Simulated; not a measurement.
# Collinear magnetic orders of MnPd3

A self-consistent run ends on one state, which hangs on the start. Several orders of MnPd3 are therefore started and their energies compared.

Method: PBE; plane-wave spin-polarised DFT, collinear, default PAW files, self-consistent single point.

## (1) Set-up

It takes space group I4/mmm (No. 139, tetragonal). Conventional cell: a = 3.913 Å, b = 3.913 Å, c = 15.496 Å, α = 90.00°, β = 90.00°, γ = 90.00°. Mn has 12 Pd at 2.75 to 2.77 Å nearest. Pd has 8 Pd at 2.75 to 2.77 Å and 4 Mn at 2.76 Å nearest. Pd has 4 Mn at 2.75 Å and 8 Pd at 2.76 to 2.77 Å nearest. Nearest to Pd lie 8 Pd at 2.75 to 2.76 Å and 4 Mn at 2.77 Å. Farther neighbours are not listed.

## (2) Run 1 (ferro ++)

The first start has every moment pointing the same way.

File input.yaml:

```yaml
crystal:
  lattice:
    - [-1.9565, 1.9565, 7.748]
    - [1.9565, -1.9565, 7.748]
    - [1.9565, 1.9565, -7.748]
  atoms:
    - { symbol: Mn, position: [0.12465, 0.12465, 0.0], spin: 3.5 }
    - { symbol: Mn, position: [0.87535, 0.87535, 0.0], spin: 3.5 }
    - { symbol: Pd, position: [0.75, 0.25, 0.5] }
    - { symbol: Pd, position: [0.25, 0.75, 0.5] }
    - { symbol: Pd, position: [0.5, 0.0, 0.5] }
    - { symbol: Pd, position: [0.0, 0.5, 0.5] }
    - { symbol: Pd, position: [0.3745, 0.3745, 0.0] }
    - { symbol: Pd, position: [0.6255, 0.6255, 0.0] }
magnetization:
  spin_polarized: true
kpoints:
  mp_grid: { grid: [12, 12, 12] }
hamiltonian:
  xc: pbe
scf:
  occupations: { method: fermi_dirac, width: 0.1 }
  lower_state_search: "off"
checkpoint:
  write: ground.run
  compress: false
  write_wavefunctions: false
  write_every: 100000
```

Launch:

```bash
$ dft run input.yaml --threads 4 --pin off --max-ram 8192MiB --backend cpu --events-out ev --progress --plain --runs-dir out
```

Planned after this: start 2: antiferro +−; order 3, typed as antiferro q=(1/2,1/2,1/2) +−+−; start 4: antiferro q=(0,0,1/2) +−−+; order 5, typed as antiferro q=(1/2,1/2,1/2) +−−+; run 6 (antiferro q=(0,1/2,0) +−+−); energies of the orders; against a Heisenberg model. Settings of the main run: cutoff 420 eV, 12×12×12 k-mesh, Fermi-Dirac occupations, smearing width 0.1 eV, search for lower states off, start orbitals atoms, PAW set soft 2.

In doubt: couplings from runs with rigid moments are approximate, which bears on exchange couplings and what follows from them.

Before running: what should come out for the largest site moment in that state and net moment a cell in that state?

Opposed moments of equal size cancel, so the cell has no net moment. Symmetry leaves 4 kinds of site among the 8 atoms, and equivalent atoms carry values of equal size. Of the runs that finished, the antiferromagnetic state from the start «antiferro +−» lies lowest, with moments up to 3.90 μB, 6.0 meV a magnetic atom below the next, another antiferromagnetic state.

- lowest state found: antiferromagnetic (started as antiferro +−)
- largest site moment in that state: 3.90 μB
- net moment a cell in that state: 0 μB
- next state: antiferromagnetic, 5.96 meV a magnetic atom higher

The moments on Mn change by no more than 2 % between the orders, so they keep their size. The couplings rank the orders otherwise than the self-consistent runs; why was not tested. These are free energies at a smearing of 0.1 eV; extrapolated to zero width the step to the next state is 7.01 meV a magnetic atom.

Measured cost of this study's runs, whether or not they are used above (PBE, spin-polarised, MnPd3, cutoff 420 eV), all on 4 threads of Intel Xeon Platinum 8488C (Sapphire Rapids), shared host:

| run | atoms | k-mesh | runs | wall time |
| --- | --- | --- | --- | --- |
| SCF | 8 | 12×12×12 | 2 | 47 to 97 s each |
| SCF | 16 | 6×12×12 | 2 | 77 to 84 s each |
| SCF | 16 | 12×12×6 | 1 | 1.8 min |
| SCF | 16 | 12×6×12 | 1 | 3.6 min |
| SCF, exchange couplings and bands, from a saved state | 8 | 12×12×12 | 1 | 12 min |

Each time is that of one step. Some steps read the files of earlier runs, which need not all be listed here.

[Logs and program files are shortened in this print: banners, set-up blocks, solver, clock and traceback lines can be left out without a mark of their own.]

[Logs are printed without paths, hosts, clocks, repeated set-up lines and the standing remarks that a program may print on its own settings, such as how far it seeks lower states.]

[Hosts, paths, dates, database ids (printed as entryN), source tags and the programs' standing remarks are cut or masked in the printed files.]

[Where a cell is said to come from a database of computed structures, the database is the Materials Project.]
